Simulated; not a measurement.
**I_C in SiC (F-43m), charge +2**

Aim: the structure, spin and electronic states of I_C in SiC (F-43m) with charge +2. The model is a cell of 54 host atoms with 1 C taken out and 1 I put in.

Program: an electronic-structure code. Level of theory: plane-wave PAW DFT, r2SCAN; relaxation and single points of a defect supercell at fixed charge in a uniform background. Results are calculated unless marked as measured.

### Step 1. The structure

The cell holds 54 atoms: 27 Si, 26 C and 1 I. Cell: a = 9.242 Å, b = 9.242 Å, c = 9.242 Å, α = 60.0°, β = 60.0°, γ = 60.0°. It derives from SiC (space group F-43m). Nearest the centre at fractional (0.417, 0.417, 0.417): I28 at 0.00 Å, Si29 at 1.89 Å, Si33 at 1.89 Å, Si45 at 1.89 Å, Si27 at 1.89 Å, C46 at 3.08 Å, C34 at 3.08 Å, C16 at 3.08 Å. The cell carries charge +2.

Known beforehand: the electronic dielectric constant, 7.06, and the static one, 10.43, computed on the host (DFPT, PBEsol, on the r2SCAN cell), and a cell off the functional's own equilibrium shifts the ionic part.

The cell's shortest repeat is 9.2 Å.

Spin is on, and the cell's moment is fixed at 1 μB.

### Step 2. Relaxation, r2SCAN

Random displacements of about 0.05 Å break the site symmetry at the start, so that the relaxation can reach a distorted minimum if there is one. Forces are taken on a 2×2×2 shifted mesh. The cell holds 2 electrons fewer than the neutral one, with a uniform background that keeps it neutral on the whole. The electron count is odd, so at least one spin is unpaired; this run locks the moment at 1 μB.

qp2_M1.relax/input.yaml

```yaml
crystal:
  lattice:
    - [0.0, 6.53488873, 6.53488873]
    - [6.53488873, 0.0, 6.53488873]
    - [6.53488873, 6.53488873, 0.0]
  atoms:
    - { symbol: Si, position: [0.0, 0.0, 0.0] }
    - { symbol: C, position: [0.08333333, 0.08333333, 0.08333333] }
    - { symbol: Si, position: [0.0, 0.0, 0.33333333] }
    - { symbol: C, position: [0.08333333, 0.08333333, 0.41666667] }
    - { symbol: Si, position: [0.0, 0.0, 0.66666667] }
    - { symbol: C, position: [0.08333333, 0.08333333, 0.75] }
    - { symbol: Si, position: [0.0, 0.33333333, 0.0] }
    - { symbol: C, position: [0.08333333, 0.41666667, 0.08333333] }
    - { symbol: Si, position: [0.0, 0.33333333, 0.33333333] }
    - { symbol: C, position: [0.08333333, 0.41666667, 0.41666667] }
    - { symbol: Si, position: [0.0, 0.33333333, 0.66666667] }
    - { symbol: C, position: [0.08333333, 0.41666667, 0.75] }
    - { symbol: Si, position: [0.0, 0.66666667, 0.0] }
    - { symbol: C, position: [0.08333333, 0.75, 0.08333333] }
    - { symbol: Si, position: [0.0, 0.66666667, 0.33333333] }
    - { symbol: C, position: [0.08333333, 0.75, 0.41666667] }
    - { symbol: Si, position: [0.0, 0.66666667, 0.66666667] }
    - { symbol: C, position: [0.08333333, 0.75, 0.75] }
    - { symbol: Si, position: [0.33333333, 0.0, 0.0] }
    - { symbol: C, position: [0.41666667, 0.08333333, 0.08333333] }
    - { symbol: Si, position: [0.33333333, 0.0, 0.33333333] }
    - { symbol: C, position: [0.41666667, 0.08333333, 0.41666667] }
    - { symbol: Si, position: [0.33333333, 0.0, 0.66666667] }
    - { symbol: C, position: [0.41666667, 0.08333333, 0.75] }
    - { symbol: Si, position: [0.33333333, 0.33333333, 0.0] }
    - { symbol: C, position: [0.41666667, 0.41666667, 0.08333333] }
    - { symbol: Si, position: [0.33333333, 0.33333333, 0.33333333] }
    - { symbol: I, position: [0.41666667, 0.41666667, 0.41666667] }
    - { symbol: Si, position: [0.33333333, 0.33333333, 0.66666667] }
    - { symbol: C, position: [0.41666667, 0.41666667, 0.75] }
    - { symbol: Si, position: [0.33333333, 0.66666667, 0.0] }
    - { symbol: C, position: [0.41666667, 0.75, 0.08333333] }
    - { symbol: Si, position: [0.33333333, 0.66666667, 0.33333333] }
    - { symbol: C, position: [0.41666667, 0.75, 0.41666667] }
    - { symbol: Si, position: [0.33333333, 0.66666667, 0.66666667] }
    - { symbol: C, position: [0.41666667, 0.75, 0.75] }
    - { symbol: Si, position: [0.66666667, 0.0, 0.0] }
    - { symbol: C, position: [0.75, 0.08333333, 0.08333333] }
    - { symbol: Si, position: [0.66666667, 0.0, 0.33333333] }
    - { symbol: C, position: [0.75, 0.08333333, 0.41666667] }
    - { symbol: Si, position: [0.66666667, 0.0, 0.66666667] }
    - { symbol: C, position: [0.75, 0.08333333, 0.75] }
    - { symbol: Si, position: [0.66666667, 0.33333333, 0.0] }
    - { symbol: C, position: [0.75, 0.41666667, 0.08333333] }
    - { symbol: Si, position: [0.66666667, 0.33333333, 0.33333333] }
    - { symbol: C, position: [0.75, 0.41666667, 0.41666667] }
    - { symbol: Si, position: [0.66666667, 0.33333333, 0.66666667] }
    - { symbol: C, position: [0.75, 0.41666667, 0.75] }
    - { symbol: Si, position: [0.66666667, 0.66666667, 0.0] }
    - { symbol: C, position: [0.75, 0.75, 0.08333333] }
    - { symbol: Si, position: [0.66666667, 0.66666667, 0.33333333] }
    - { symbol: C, position: [0.75, 0.75, 0.41666667] }
    - { symbol: Si, position: [0.66666667, 0.66666667, 0.66666667] }
    - { symbol: C, position: [0.75, 0.75, 0.75] }
  host:
    repeats: [3, 3, 3]
    atoms:
      - { symbol: Si, position: [0.0, 0.0, 0.0] }
      - { symbol: C, position: [0.25, 0.25, 0.25] }
total_charge: 2
basis:
  ecutwfc: 500
  xc_grid: 2
hamiltonian:
  xc: r2scan
  pseudopotentials: { kind: paw, paw: { folder: soft_1 } }
kpoints:
  mp_grid: { grid: [2, 2, 2], shift: [0.5, 0.5, 0.5] }
magnetization:
  spin_polarized: true
  initial_magnetization: 1
  spin_locking: { lock_magnetization: hard }
scf:
  occupations: { method: fixed }
  max_iter: 80
output:
  forces: true
  charged_corrections:
    epsilon: 7.06
    static_epsilon: 10.43
    defect_position: [0.416667, 0.416667, 0.416667]
relax:
  f_tol: 0.02
  max_steps: 80
  random_displacement: { amplitude: 0.05, seed: 898 }
checkpoint:
  write: "../qp2_M1.relax.run"
  compress: false
  write_wavefunctions: true
  write_every: 100000
```

Command:

```bash
> dft run input.yaml --threads 4 --pin off --max-ram 7536MiB --backend cpu --events-out ev --progress --plain --runs-dir out
```

Numbers of over 12 decimals in the logs are rounded to 6 here.

The program printed:

```text
[... repeated set-up lines and file paths are left out, and long positions are rounded to six places ...]
Warning: This run holds its total moment fixed (magnetization.spin_locking.lock_magnetization: hard) and mixes its density by anderson or broyden (scf.mixing.algorithm, typed or taken by auto). [...]
Engine: dft, aarch64-unknown-linux-gnu
Pseudopotentials: kind: paw
Pseudopotential: Si, paw, valence charge 4, recommended cutoff 500 eV (meta_gga), soft_1/Si.paw
Pseudopotential: C, paw, valence charge 4, recommended cutoff 500 eV (meta_gga), soft_1/C.paw
Pseudopotential: I, paw, valence charge 17, recommended cutoff 500 eV (meta_gga), soft_1/I.paw
Functional definition: r2SCAN
  parameter k0 = 0.174
  parameter k1 = 0.065
  parameter a1 = 4.9479
  exchange = r2scan_x(k0 = k0, k1 = k1, a1 = a1)
  correlation = r2scan_c
Crystal: 54 atoms, lattice volume = 558.142 Å³
Basis set: ecut = 500 eV, 14163 PW (Γ), exchange–correlation on 144×144×144 points (8 copies of the dense FFT grid, shifted against one another)
Bands: 168, of which v1, the nominal top of the filled ones, is band 114 counted from 1 (113 counted from 0)
Symmetry: 1 space group operations
k-points: 4 of 8 (time reversal used)
Non-local potential: Si, projectors of the file, l = 0: 2, l = 1: 2, l = 2: 1
Non-local potential: C, projectors of the file, l = 0: 2, l = 1: 2, l = 2: 1
Non-local potential: I, projectors of the file, l = 0: 2, l = 1: 2, l = 2: 2, l = 3: 1
PAW form: soft (Blöchl's): semilocal exchange-correlation on the pseudo side does not see the compensation charge
PAW frozen core: Si, regenerated for the run's functional (the file was generated under x = pbe(κ = 0.804, μ = 0.219515), c = pbe(β = 0.066725))
PAW frozen core: C, regenerated for the run's functional (the file was generated under x = pbe(κ = 0.804, μ = 0.219515), c = pbe(β = 0.066725))
PAW frozen core: I, regenerated for the run's functional (the file was generated under x = pbe(κ = 0.804, μ = 0.219515), c = pbe(β = 0.066725))
PAW one-centre angular grid: Si, 302 points (default); XC on 160 Gauss nodes
PAW one-centre angular grid: C, 302 points (default); XC on 219 of its mesh's 2255 points in the sphere
PAW one-centre angular grid: I, 590 points (default); XC on 160 Gauss nodes
Initial density: superposition of atomic densities (chi_scale 0.1, normalization cell, long waves kept (reshape's long-wave potential 0.15 eV rms))
Starting moments: Σ|m| = 1 μB on 54 of 54 sites
Initial wavefunctions: pseudopotential atomic-orbital guess
Functional: x = r2scan, c = r2scan; τ floored in thin density (d = 2e-4 eV/Å³)
SCF iter   1: F=—  HF=-31380.213500 eV  |F-HF|=—  |Δ(HF+E_count)|=         —  Δρ=7.59e-2 (↑7.46e-2 ↓7.59e-2)  dr2=1.77e2  dr2_τ=3.85e0  dr2_m=5.32e-3  M=1.000 μB ∫|m|=1.000 μB  β_m=1.20  ethr=3.10e-3  ⟨swp⟩=5.5  Hψ=4662  notcnv=0  defer=412
preconditioner: auto → Resta (q_TF=auto, 2.348 Å⁻¹)  ε∞=3.8  [insulator: Δε(μ)=0.091 eV  Ē_g=13.784 eV  n_scr=112 (ndim 8)  ℏωp=23.2 eV  f_vac=0.000  ε∞_Penn≈3.8]
spin=Collinear: Resta preconditioning applied to the charge; magnetization (m = ρ↑ − ρ↓) channel mixes plain (no charge-response kernel on spin).
SCF iter   2: F=—  HF=-31345.451777 eV  |F-HF|=—  |Δ(HF+E_count)|=    3.48e1  Δρ=4.36e-2 (↑4.35e-2 ↓4.36e-2)  dr2=5.80e1  dr2_τ=2.20e-1  dr2_m=1.78e-3  M=1.000 μB ∫|m|=1.025 μB  β_m=1.20  ethr=3.10e-3  ⟨swp⟩=4.6  Hψ=2409  notcnv=0  defer=415  κ⁻¹=1.0e0(r=1)
SCF iter   3: F=—  HF=-31334.013778 eV  |F-HF|=—  |Δ(HF+E_count)|=    1.14e1  Δρ=1.62e-2 (↑1.62e-2 ↓1.61e-2)  dr2=3.98e0  dr2_τ=1.99e-2  dr2_m=7.98e-4  M=1.000 μB ∫|m|=1.081 μB  β_m=1.20  ethr=3.10e-3  ⟨swp⟩=5.2  Hψ=2861  notcnv=0  defer=414  κ⁻¹=5.5e-2(r=2)
SCF iter   4: F=—  HF=-31334.381303 eV  |F-HF|=—  |Δ(HF+E_count)|=   3.68e-1  Δρ=1.13e-2 (↑1.12e-2 ↓1.13e-2)  dr2=1.73e0  dr2_τ=8.25e-3  dr2_m=4.49e-5  M=1.000 μB ∫|m|=1.075 μB  β_m=1.20  ethr=1.75e-3  ⟨swp⟩=2.4  Hψ=1451  notcnv=0  defer=420  κ⁻¹=3.4e-3(r=3)
SCF iter   5: F=—  HF=-31334.651059 eV  |F-HF|=—  |Δ(HF+E_count)|=   2.70e-1  Δρ=1.39e-3 (↑1.34e-3 ↓1.39e-3)  dr2=6.06e-2  dr2_τ=2.75e-4  dr2_m=2.22e-4  M=1.000 μB ∫|m|=1.068 μB  β_m=1.20  ethr=7.64e-4  ⟨swp⟩=3.2  Hψ=1923  notcnv=0  defer=420  κ⁻¹=6.8e-5(r=4)
SCF iter   6: F=—  HF=-31334.647064 eV  |F-HF|=—  |Δ(HF+E_count)|=   3.99e-3  Δρ=9.69e-4 (↑9.69e-4 ↓9.64e-4)  dr2=1.53e-2  dr2_τ=1.04e-4  dr2_m=1.27e-5  M=1.000 μB ∫|m|=1.071 μB  β_m=1.20  ethr=2.67e-5  ⟨swp⟩=4.6  Hψ=2135  notcnv=0  defer=420  κ⁻¹=6.4e-5(r=5)
SCF iter   7: F=—  HF=-31334.647980 eV  |F-HF|=—  |Δ(HF+E_count)|=   9.15e-4  Δρ=4.27e-4 (↑4.27e-4 ↓4.23e-4)  dr2=2.83e-3  dr2_τ=1.97e-5  dr2_m=1.48e-5  M=1.000 μB ∫|m|=1.070 μB  β_m=1.20  ethr=6.73e-6  ⟨swp⟩=3.0  Hψ=2012  notcnv=0  defer=420  κ⁻¹=6.7e-6(r=6)
SCF iter   8: F=—  HF=-31334.648548 eV  |F-HF|=—  |Δ(HF+E_count)|=   5.68e-4  Δρ=1.70e-4 (↑1.61e-4 ↓1.70e-4)  dr2=8.31e-4  dr2_τ=3.41e-6  dr2_m=4.99e-6  M=1.000 μB ∫|m|=1.068 μB  β_m=1.20  ethr=1.25e-6  ⟨swp⟩=2.0  Hψ=2134  notcnv=0  defer=420  κ⁻¹=2.0e-6(r=7)
SCF iter   9: F=—  HF=-31334.648592 eV  |F-HF|=—  |Δ(HF+E_count)|=   4.43e-5  Δρ=5.13e-5 (↑4.58e-5 ↓5.13e-5)  dr2=3.50e-5  dr2_τ=2.98e-7  dr2_m=1.38e-6  M=1.000 μB ∫|m|=1.068 μB  β_m=1.20  ethr=3.66e-7  ⟨swp⟩=3.0  Hψ=1867  notcnv=0  defer=420  κ⁻¹=3.8e-7(r=8)
SCF iter  10: F=—  HF=-31334.648605 eV  |F-HF|=—  |Δ(HF+E_count)|=   1.33e-5  Δρ=2.71e-5 (↑2.71e-5 ↓2.59e-5)  dr2=1.30e-5  dr2_τ=4.61e-8  dr2_m=4.76e-8  M=1.000 μB ∫|m|=1.069 μB  β_m=1.20  ethr=4.41e-9  ⟨swp⟩=5.5  Hψ=4520  notcnv=0  κ⁻¹=1.0e-7(r=8)
SCF iter  11: F=—  HF=-31334.648605 eV  |F-HF|=—  |Δ(HF+E_count)|=   3.51e-7  Δρ=1.09e-5 (↑1.02e-5 ↓1.09e-5)  dr2=1.78e-6  dr2_τ=1.50e-8  dr2_m=7.50e-8  M=1.000 μB ∫|m|=1.069 μB  β_m=1.20  ethr=4.41e-9  ⟨swp⟩=4.5  Hψ=4046  notcnv=0  κ⁻¹=6.8e-7(r=8)
SCF iter  12: F=-31334.648606 eV  HF=-31334.648606 eV  |F-HF|=8.32e-8  |Δ(HF+E_count)|=   7.64e-7  Δρ=4.13e-6 (↑4.13e-6 ↓4.04e-6)  dr2=3.13e-7  dr2_τ=1.92e-9  dr2_m=2.75e-9  M=1.000 μB ∫|m|=1.069 μB  ethr=7.83e-10  ⟨swp⟩=3.6  Hψ=3154  notcnv=0
SCF 1 converged in 12 iterations: F = -31334.648606 eV  dr2 = 3.13e-7
  greatest PAW one-centre occupation: 1.000 electrons in one spin orbital (limit 2), on the I atom at site 27 (counted from 0), in its partial waves of l = 2
relax step   1: F+E_penalty+E_count = -31334.64860580 eV  Δ(F+E_penalty+E_count) = +0.000e0 eV  max|allowed force component| = 1.858e1 eV/Å  Δτ_max = 0.0000 Å  (12 SCF iters, dr2 threshold 1.00e-5 eV, accepted)
[... the SCF cycles and remarks between the steps are left out from here to the last step ...]
[...]
SCF iter   1: F=—  HF=-31355.929871 eV  |F-HF|=—  |Δ(HF+E_count)|=         —  Δρ=1.14e-4 (↑1.13e-4 ↓1.14e-4)  dr2=4.50e-4  dr2_τ=6.06e-5  dr2_m=5.87e-7  M=1.000 μB ∫|m|=1.094 μB  β_m=1.20  ethr=1.59e-6  ⟨swp⟩=5.0  Hψ=2644  notcnv=0  defer=419
SCF iter   2: F=—  HF=-31355.929865 eV  |F-HF|=—  |Δ(HF+E_count)|=   6.29e-6  Δρ=7.97e-5 (↑7.97e-5 ↓7.97e-5)  dr2=1.99e-4  dr2_τ=1.40e-7  dr2_m=2.91e-8  M=1.000 μB ∫|m|=1.094 μB  β_m=1.20  ethr=1.98e-7  ⟨swp⟩=1.5  Hψ=1412  notcnv=0  defer=419  κ⁻¹=1.0e0(r=1)
SCF iter   3: F=—  HF=-31355.929819 eV  |F-HF|=—  |Δ(HF+E_count)|=   4.60e-5  Δρ=3.41e-5 (↑3.38e-5 ↓3.41e-5)  dr2=3.10e-5  dr2_τ=5.77e-8  dr2_m=3.81e-8  M=1.000 μB ∫|m|=1.094 μB  β_m=1.20  ethr=8.78e-8  ⟨swp⟩=2.0  Hψ=1467  notcnv=0  defer=419  κ⁻¹=1.9e-1(r=2)
SCF iter   4: F=—  HF=-31355.929592 eV  |F-HF|=—  |Δ(HF+E_count)|=   2.27e-4  Δρ=1.38e-5 (↑1.38e-5 ↓1.32e-5)  dr2=6.32e-6  dr2_τ=1.19e-8  dr2_m=1.25e-8  M=1.000 μB ∫|m|=1.094 μB  β_m=1.20  ethr=1.36e-8  ⟨swp⟩=2.0  Hψ=1613  notcnv=0  defer=416  κ⁻¹=6.5e-3(r=3)
SCF iter   5: F=—  HF=-31355.929591 eV  |F-HF|=—  |Δ(HF+E_count)|=   6.31e-7  Δρ=6.54e-6 (↑5.78e-6 ↓6.54e-6)  dr2=7.53e-7  dr2_τ=3.66e-9  dr2_m=1.38e-8  M=1.000 μB ∫|m|=1.094 μB  β_m=1.20  ethr=2.78e-9  ⟨swp⟩=2.0  Hψ=1682  notcnv=0  defer=416  κ⁻¹=1.2e-3(r=4)
SCF iter   6: F=—  HF=-31355.929592 eV  |F-HF|=—  |Δ(HF+E_count)|=   2.08e-7  Δρ=2.87e-6 (↑2.83e-6 ↓2.87e-6)  dr2=1.53e-7  dr2_τ=6.67e-10  dr2_m=3.87e-9  M=1.000 μB ∫|m|=1.094 μB  β_m=1.20  ethr=3.32e-10  ⟨swp⟩=2.5  Hψ=1822  notcnv=0  defer=416  κ⁻¹=3.5e-4(r=5)
SCF iter   7: F=-31355.929592 eV  HF=-31355.929592 eV  |F-HF|=1.02e-8  |Δ(HF+E_count)|=   2.32e-8  Δρ=1.87e-6 (↑1.87e-6 ↓1.83e-6)  dr2=7.68e-8  dr2_τ=2.16e-10  dr2_m=1.26e-10  M=1.000 μB ∫|m|=1.094 μB  ethr=4.41e-11  ⟨swp⟩=4.5  Hψ=3752  notcnv=0
SCF 8 converged in 7 iterations: F = -31355.929592 eV  dr2 = 7.68e-8
relax step   8: F+E_penalty+E_count = -31355.92959154 eV  Δ(F+E_penalty+E_count) = -5.073e-4 eV  max|allowed force component| = 6.035e-3 eV/Å  Δτ_max = 0.0024 Å  (7 SCF iters, accepted)
NSCF: frozen V_eff on 4 k-points
the band table was solved once a step of the walk had ended and its energy, with any forces and stress, was formed, with the checks that follow a solve (7995 applications of the Hamiltonian). They found nothing against the state; [...]
iter 1 solved again at ethr=3.38e-11 eV; its pass at ethr=3.10e-3 eV (dr2=7.67e-8 eV) is discarded
SCF iter   1: F=—  HF=-31355.929592 eV  |F-HF|=—  |Δ(HF+E_count)|=         —  Δρ=1.87e-6 (↑1.87e-6 ↓1.83e-6)  dr2=7.67e-8  dr2_τ=2.16e-10  dr2_m=1.26e-10  M=1.000 μB ∫|m|=1.094 μB  β_m=1.20  ethr=3.38e-11  ⟨swp⟩=1.0  Hψ=3760  notcnv=0
SCF iter   2: F=-31355.929592 eV  HF=-31355.929592 eV  |F-HF|=2.11e-10  |Δ(HF+E_count)|=   2.28e-9  Δρ=1.37e-6 (↑1.37e-6 ↓1.37e-6)  dr2=3.97e-8  dr2_τ=1.28e-10  dr2_m=5.78e-12  M=1.000 μB ∫|m|=1.094 μB  ethr=3.38e-11  ⟨swp⟩=3.0  Hψ=2838  notcnv=0
SCF 9 converged in 2 iterations: F = -31355.929592 eV  dr2 = 3.97e-8
NSCF: frozen V_eff on 4 k-points
the band table was solved once a step of the walk had ended and its energy, with any forces and stress, was formed, with the checks that follow a solve (5186 applications of the Hamiltonian). They found nothing against the state; [...]
SCF converged after 2 iterations
Stability not checked: this state was not tested for a lower state beside it, because the mixer in use, unlike msr1, does not test its closes by its own steps (another_mixer; see scf.mixing.algorithm and scf.lower_state_search)
Magnetization: 1.0000 μB (114.0000 up, 113.0000 down)
Absolute magnetization: 1.0967 μB (∫|ρ↑−ρ↓|, with the PAW one-centre terms)
Spin contamination: 0.0050 ħ² per cell (⟨S²⟩ above its minimum at these occupations)
Per-site moments (μB) at R_I (Å): [(0.00218474, 0.776595), (0.00659448, 0.779005), (0.00430642, 0.768143), [... 51 left out ...]
Free energy (F): -31355.929592 eV
Harris-Foulkes:  -31355.929592 eV  (|F-HF|=2.11e-10)
Internal energy: -31355.929592 eV  (E = F + TS)
E sigma→0 (E₀):  -31355.929592 eV
Fermi energy:    11.626002 (↑ 11.626002, ↓ 9.853768) eV
--- Per-component energies (eV) ---
  E_band       = 422.996458
  E_kinetic    = 3687.232116
  E_local      = -4631.460746  (includes V_loc(G=0)·N_el)
  E_nonlocal   = 1282.586112
  E_hartree    = 1873.566316
  E_xc         = -2785.145782
  E_vxc        = -3224.523548  (∫ρ·V_xc dr)
  E_paw        = -21443.245848  (= ΣΔE_a)
  E_vpaw       = -588.736794  (= ΣTr[D̂ρ^β])
  E_aug_tail   = -0.000199  (compensation charges beyond the density's cutoff)
  E_vtau       = 150.765815  (kinetic-family band-sum trace: ∫τ·v_τ [+ j·A + Jᵃ·Aᵃ] dr)
  E_ewald      = -9336.826837
  E_core_change = -2.634724  (= ΣΔE_core)
  E_smearing   = -0.000000  (= −TS)
  E_closure    = 0.000000  (closes the sum)
  E_deformation_potential = 37.367809  (in the stress; not in F)
  Σ components = -31355.929592   (vs F -31355.929592, Δ=0.00e0)
--- Forces (eV/Å), atoms counted from 1 ---
  atom   1  Si    -0.00220837     0.00062105    -0.00037370
  atom   2  C      0.00138513     0.00149984     0.00109015
  [... 9 atoms left out ...]
  atom  12  C      0.00125174     0.00221474    -0.00292799
  [... 3 atoms left out ...]
  atom  16  C     -0.00025323    -0.00239578     0.00272467
  [... 10 atoms left out ...]
  atom  27  Si    -0.00154194    -0.00397667    -0.00157410
  atom  28  I      0.00129101    -0.00091080    -0.00109340
  atom  29  Si     0.00028447    -0.00276853     0.00606600
  atom  30  C     -0.00025862    -0.00034444    -0.00121419
  [... 2 atoms left out ...]
  atom  33  Si     0.00079373     0.00247463     0.00069249
  atom  34  C     -0.00138767    -0.00175861    -0.00134152
  [... 10 atoms left out ...]
  atom  45  Si     0.00492247    -0.00129188     0.00070230
  atom  46  C     -0.00135309    -0.00016117    -0.00018341
  [... 8 atoms left out ...]
  max |Σ_I F_I| component: 2.24e-3 eV/Å
--- Charged-cell corrections in eV (Makov–Payne, q = +2.000 e, ε = 10.430) ---
  F (periodic)     = -31355.929592  (uncorrected; the corrections below are reported, never added to it)
  E_corr1          = +0.968625  (monopole, q²α_M/2εL)
  F Makov-Payne    = -31354.960967  (F + E_corr1; no measured alignment; for a localised charge, not one spread in a band: unchecked)
  no potential alignment in this run, which stands beside a crystal: run the host's input off dft write-host-input, and read the two finished runs by dft place-levels (neither reads a slab, a wire or a sheet, whose cell leaves a vacuum)
--- Band table (eV; the first three rows and the last of 8) ---
  k-point 0 ↑: bands = ["-37.4877", "-37.4877", "-37.4809", "-37.4622", [... 160 left out ...] "18.3859", "18.6740", "18.8995", "18.8996"]
  k-point 1 ↑: bands = ["-37.4877", "-37.4877", "-37.4809", "-37.4622", [... 160 left out ...] "18.6075", "18.6581", "18.7465", "18.7499"]
  [... further k-points left out ...]
--- Relaxed structure (8 steps of the walk, 8 accepted, 0 SCFs on fresh bases) ---
  F+E_penalty+E_count = -31355.92959154 eV   max|allowed force component| = 6.035e-3 eV/Å
  atoms:
    - { symbol: Si, position: [-0.000131, -0.000888, 5.7685915733128514e-5] }
    - { symbol: C, position: [0.083375, 0.082603, 0.083552] }
    [... 9 atoms left out ...]
    - { symbol: C, position: [0.078348, 0.417069, 0.753572] }
    [... 3 atoms left out ...]
    - { symbol: C, position: [0.078337, 0.752625, 0.418029] }
    [... 10 atoms left out ...]
    - { symbol: Si, position: [0.309473, 0.308692, 0.309651] }
    - { symbol: I, position: [0.415409, 0.414601, 0.415572] }
    - { symbol: Si, position: [0.312487, 0.311698, 0.730427] }
    - { symbol: C, position: [0.418031, 0.417252, 0.753384] }
    [... 2 atoms left out ...]
    - { symbol: Si, position: [0.312495, 0.729432, 0.312675] }
    - { symbol: C, position: [0.418031, 0.752440, 0.418205] }
    [... 10 atoms left out ...]
    - { symbol: Si, position: [0.730246, 0.311706, 0.312662] }
    - { symbol: C, position: [0.753209, 0.417255, 0.418206] }
    [... 8 atoms left out ...]
```

Run time: 8.4 min. Hardware: 4 threads of Arm Neoverse V1, shared host; peak memory 3.4 GiB; 33 min of CPU time.

The steps of the relaxation:

| step | energy less that of the first step (eV) | largest force component (eV/Å) |
| --- | --- | --- |
| 1 | 0.0000 | 18.5825 |
| 2 | -13.3507 | 7.8695 |
| 3 | -20.0420 | 2.8369 |
| 4 | -21.2005 | 0.4767 |
| 5 | -21.2600 | 0.3734 |
| 6 | -21.2697 | 0.2562 |
| 7 | -21.2805 | 0.0374 |
| 8 | -21.2810 | 0.0060 |

The atoms that moved most (Å, from the sites as typed, ahead of the random displacement, the mean shift of all atoms taken out):

| atom | dx | dy | dz | length |
| --- | --- | --- | --- | --- |
| Si27 | -0.313 | -0.313 | -0.313 | 0.542 |
| Si29 | 0.278 | 0.278 | -0.274 | 0.479 |
| Si45 | -0.274 | 0.278 | 0.278 | 0.479 |
| Si33 | 0.278 | -0.274 | 0.278 | 0.479 |
| C26 | -0.031 | -0.031 | 0.023 | 0.049 |
| C10 | 0.023 | -0.031 | -0.031 | 0.049 |
| C22 | -0.031 | 0.023 | -0.031 | 0.049 |
| C34 | 0.029 | 0.017 | 0.029 | 0.044 |

The largest force component ends at 0.0060 eV/Å, within the tolerance of 0.02 eV/Å. The energy fell by 21.28 eV, counted from the randomly displaced start.

Neighbours of I28 at the end:

| atom | distance (Å) |
| --- | --- |
| Si33 | 2.376 |
| Si45 | 2.376 |
| Si29 | 2.376 |
| Si27 | 2.398 |
| C22 | 3.099 |
| C26 | 3.099 |
| C10 | 3.099 |
| C40 | 3.119 |
| C24 | 3.119 |
| C44 | 3.119 |
| C12 | 3.119 |
| C32 | 3.120 |
| C16 | 3.120 |
| C46 | 3.146 |
| C30 | 3.147 |
| C34 | 3.147 |

[end of part 1 of 2]

[Logs are printed without paths, hosts, clocks, repeated set-up lines and the standing remarks that a program may print on its own settings, such as how far it seeks lower states.]

[Hosts, paths, dates, database ids (printed as entryN), source tags and the programs' standing remarks are cut or masked in the printed files.]

[A defect's name tells the site on which it was built; relaxed atoms can leave that site.]

[For some hosts the program warned that the k-mesh of the response run may be too coarse for force constants and the static dielectric constant; such warnings are not shown here.]
